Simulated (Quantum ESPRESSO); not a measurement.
# DyMg3: parallel and opposed starts

Wanted: the moments of DyMg3 and the energy of each order that was tried.

Calculated with Quantum ESPRESSO 7.5; PBE with U = 3.6 eV on Dy f (atomic projectors); plane waves with SSSP 1.3 efficiency PBE potentials, no spin-orbit coupling.

Most raw output is cut from this account.

## Step 1: The starting structure

The structure is cubic, space group Fm-3m (No. 225). Conventional cell: a = 7.267 Å, b = 7.267 Å, c = 7.267 Å, α = 90.00°, β = 90.00°, γ = 90.00°. Nearest to Dy lie 8 Mg at 3.15 Å. Nearest to Mg lie 8 Mg at 3.15 Å. Nearest to Mg lie 4 Dy at 3.15 Å and 4 Mg at 3.15 Å. Farther neighbours are not listed.

The cell comes from the Crystallography Open Database.

## Step 2: Run 1, typed as ferro +

The signs are those of the starting moments on the seeded atoms, the atoms that are given a moment.

Contents of pw.in:

```
&CONTROL
  calculation = 'scf'
  prefix = 'pwscf'
  outdir = './tmp'
  pseudo_dir = './pseudo'
  disk_io = 'nowf'
/
&SYSTEM
  ibrav = 0
  nat = 4
  ntyp = 2
  ecutwfc = 50
  ecutrho = 400
  nbnd = 23
  occupations = 'smearing'
  smearing = 'fd'
  degauss = 0.00734986
  nspin = 2
  starting_magnetization(1) = 0.25
  starting_magnetization(2) = 0
/
&ELECTRONS
  conv_thr = 8d-09
  electron_maxstep = 150
  mixing_beta = 0.3
/
ATOMIC_SPECIES
Dy    162.5000 Dy.paw.z_20.atompaw.wentzcovitch.v1.2.upf
Mg     24.3050 Mg.pbe-n-kjpaw_psl.0.3.0.UPF
CELL_PARAMETERS angstrom
   0.0000000000    3.6335000000    3.6335000000
   3.6335000000    0.0000000000    3.6335000000
   3.6335000000    3.6335000000    0.0000000000
ATOMIC_POSITIONS crystal
Dy      0.0000000000    0.0000000000    0.0000000000
Mg      0.5000000000    0.5000000000    0.5000000000
Mg      0.2500000000    0.2500000000    0.2500000000
Mg      0.7500000000    0.7500000000    0.7500000000
K_POINTS automatic
6 6 6 0 0 0
HUBBARD {atomic}
U Dy-4f 3.6000
```

Command:

```bash
$ OMP_NUM_THREADS=1 mpirun -n 4 pw.x -nk 4 -in pw.in > pw.out
```

The job ended after 2.4 min (4 MPI ranks of Arm Neoverse V1, shared host; peak memory 1.3 GiB).

Spin moment in the atom's sphere by atom:

```tsv
atom	spin moment in the atom's sphere (μB)
Dy1	4.52
Mg2	-0.02
Mg3	0.00
Mg4	0.00
```

Read from the output:

```
smearing term TS       : 0.1669 eV
magnetization          : 4.537 μB
absolute magnetization : 4.64 μB
final state            : ferromagnetic
```

## Step 3: Run 2 (antiferro q=(0,1/2,1/2) +−)

The cell is doubled to 8 atoms to hold this order. The wavevector q is in fractions of the reciprocal vectors of the crystal's primitive cell, as the cells of these inputs are built from it; moments change sign between cells as cos(2π q·R).

Contents of pw.in:

```
&CONTROL
  calculation = 'scf'
  prefix = 'pwscf'
  outdir = './tmp'
  pseudo_dir = './pseudo'
  disk_io = 'nowf'
/
&SYSTEM
  ibrav = 0
  nat = 8
  ntyp = 3
  ecutwfc = 50
  ecutrho = 400
  nbnd = 37
  occupations = 'smearing'
  smearing = 'fd'
  degauss = 0.00734986
  nspin = 2
  starting_magnetization(1) = 0.25
  starting_magnetization(2) = -0.25
  starting_magnetization(3) = 0
/
&ELECTRONS
  conv_thr = 1.6d-08
  electron_maxstep = 150
  mixing_beta = 0.3
/
ATOMIC_SPECIES
Dy1   162.5000 Dy.paw.z_20.atompaw.wentzcovitch.v1.2.upf
Dy2   162.5000 Dy.paw.z_20.atompaw.wentzcovitch.v1.2.upf
Mg     24.3050 Mg.pbe-n-kjpaw_psl.0.3.0.UPF
CELL_PARAMETERS angstrom
   0.0000000000    3.6335000000    3.6335000000
   7.2670000000    0.0000000000    7.2670000000
   7.2670000000    3.6335000000    3.6335000000
ATOMIC_POSITIONS crystal
Dy1     0.0000000000    0.0000000000    0.0000000000
Dy2     0.0000000000    0.5000000000    0.0000000000
Mg      0.5000000000    0.0000000000    0.5000000000
Mg      0.5000000000    0.5000000000    0.5000000000
Mg      0.2500000000    0.0000000000    0.2500000000
Mg      0.2500000000    0.5000000000    0.2500000000
Mg      0.7500000000    0.0000000000    0.7500000000
Mg      0.7500000000    0.5000000000    0.7500000000
K_POINTS automatic
6 3 6 0 0 0
HUBBARD {atomic}
U Dy1-4f 3.6000
U Dy2-4f 3.6000
```

Wall time 26 min (4 MPI ranks); peak memory 2.6 GiB.

Residual by cycle:

cycle, log10 residual and a bar from the least value:
```
        1        2.3 ##############################
       10        1.9 ###########################
       20        1.0 #####################
       29        0.7 ###################
       38       -1.6 ###
       47       -2.1 
       57       -0.3 ############
       66       -0.9 ########
       75       -0.8 ########
       84       -0.7 ##########
       94       -0.3 ############
      103       -0.8 #########
```

The run was cut off at its time limit.

After 103 cycles the residual stands at 0.16.

## Step 4: Run 3, typed as antiferro q=(0,0,1/2) +−

The cell is doubled to 8 atoms to hold this order.

Contents of pw.in:

```
&CONTROL
  calculation = 'scf'
  prefix = 'pwscf'
  outdir = './tmp'
  pseudo_dir = './pseudo'
  disk_io = 'nowf'
/
&SYSTEM
  ibrav = 0
  nat = 8
  ntyp = 3
  ecutwfc = 50
  ecutrho = 400
  nbnd = 37
  occupations = 'smearing'
  smearing = 'fd'
  degauss = 0.00734986
  nspin = 2
  starting_magnetization(1) = 0.25
  starting_magnetization(2) = -0.25
  starting_magnetization(3) = 0
/
&ELECTRONS
  conv_thr = 1.6d-08
  electron_maxstep = 150
  mixing_beta = 0.3
/
ATOMIC_SPECIES
Dy1   162.5000 Dy.paw.z_20.atompaw.wentzcovitch.v1.2.upf
Dy2   162.5000 Dy.paw.z_20.atompaw.wentzcovitch.v1.2.upf
Mg     24.3050 Mg.pbe-n-kjpaw_psl.0.3.0.UPF
CELL_PARAMETERS angstrom
   0.0000000000    3.6335000000    3.6335000000
   3.6335000000    0.0000000000    3.6335000000
   7.2670000000    7.2670000000    0.0000000000
ATOMIC_POSITIONS crystal
Dy1     0.0000000000    0.0000000000    0.0000000000
Dy2     0.0000000000    0.0000000000    0.5000000000
Mg      0.5000000000    0.5000000000    0.2500000000
Mg      0.5000000000    0.5000000000    0.7500000000
Mg      0.2500000000    0.2500000000    0.1250000000
Mg      0.2500000000    0.2500000000    0.6250000000
Mg      0.7500000000    0.7500000000    0.3750000000
Mg      0.7500000000    0.7500000000    0.8750000000
K_POINTS automatic
6 6 3 0 0 0
HUBBARD {atomic}
U Dy1-4f 3.6000
U Dy2-4f 3.6000
```

The job ended after 31 min (4 MPI ranks; peak memory 2.5 GiB).

Residual by cycle:

cycle, log10 residual and a bar from the least value:
```
        1        2.3 ##############################
       14        2.0 ############################
       27        0.8 ###################
       40       -2.0 
       53       -0.6 ##########
       66       -0.8 ########
       79        0.3 ################
       92       -1.4 ####
      105        0.3 ################
      118        0.2 ###############
      131       -0.3 ###########
      144       -0.6 #########
```

The run was cut off at its time limit.

After 144 cycles the residual stands at 0.24.

## Step 5: Start 4: no spin polarisation

Contents of pw.in:

```
&CONTROL
  calculation = 'scf'
  prefix = 'pwscf'
  outdir = './tmp'
  pseudo_dir = './pseudo'
  disk_io = 'nowf'
/
&SYSTEM
  ibrav = 0
  nat = 4
  ntyp = 2
  ecutwfc = 50
  ecutrho = 400
  nbnd = 21
  occupations = 'smearing'
  smearing = 'fd'
  degauss = 0.00734986
/
&ELECTRONS
  conv_thr = 8d-09
  electron_maxstep = 150
  mixing_beta = 0.3
/
ATOMIC_SPECIES
Dy    162.5000 Dy.paw.z_20.atompaw.wentzcovitch.v1.2.upf
Mg     24.3050 Mg.pbe-n-kjpaw_psl.0.3.0.UPF
CELL_PARAMETERS angstrom
   0.0000000000    3.6335000000    3.6335000000
   3.6335000000    0.0000000000    3.6335000000
   3.6335000000    3.6335000000    0.0000000000
ATOMIC_POSITIONS crystal
Dy      0.0000000000    0.0000000000    0.0000000000
Mg      0.5000000000    0.5000000000    0.5000000000
Mg      0.2500000000    0.2500000000    0.2500000000
Mg      0.7500000000    0.7500000000    0.7500000000
K_POINTS automatic
6 6 6 0 0 0
HUBBARD {atomic}
U Dy-4f 3.6000
```

Elapsed: 70 s, on 4 MPI ranks; peak memory 1.2 GiB.

Numbers from this step:

```yaml
smearing_term_ts: 0.3544 eV
final_state: non-magnetic (no spin polarisation)
```

## Step 6: Ranking

An order is kept where moments of 0.15 μB or more survive with the typed signs; meshes match where a doubled cell samples the same k points as the first cell.

Orders:

```tsv
start	final state	typed order kept	energy over the lowest (meV a seeded atom)	largest site moment (μB)	net moment (μB a cell of the first run)	mesh matched	CPU time (s)
ferro +	ferromagnetic	yes	0	4.515	4.537	yes	580.6
no spin polarisation	non-magnetic	-	4928	0	0	yes	277.7
```

## Step 7: Occupations of the corrected shells in the lowest state

Occupations of the Hubbard shells:

```tsv
block	type	shell	spin	electrons	occupation numbers
1	Dy	4f	up	7.001	1.000 1.000 1.000 1.001 1.001 1.001 1.001
1	Dy	4f	down	2.539	0.001 0.002 0.002 0.002 0.845 0.845 0.845
```

## Step 8: What came out

- state of the parallel start: ferromagnetic (from ferro +)
- largest site moment: 4.52 μB
- state without moments (under the same U): 4928 meV a seeded atom higher

**Reading.** Under a U the spinless run pays the Hubbard penalty of a partly filled shell, so its energy overstates what forming the moments gains. No opposed start converged, so the orders are not ranked. Open 4f shells have many stationary orbital fillings, so the state need not be the lowest, and spin-only moments miss the orbital part. Energies are free energies at an electronic temperature of 1160 K, which lowers moments and differences where the moments are itinerant. Degenerate orbitals of a corrected shell are partly filled. Whether a state of lower symmetry lies under this one was not tested; under a U it often does.

[Logs and program files are shortened in this print: banners, set-up blocks, solver, clock and traceback lines can be left out without a mark of their own.]

[Logs are printed without paths, hosts, clocks, repeated set-up lines and the standing remarks that a program may print on its own settings, such as how far it seeks lower states.]

[Hosts, paths, dates, database ids (printed as entryN), source tags and the programs' standing remarks are cut or masked in the printed files.]

[Where a cell is said to come from a database of computed structures, the database is the Materials Project.]
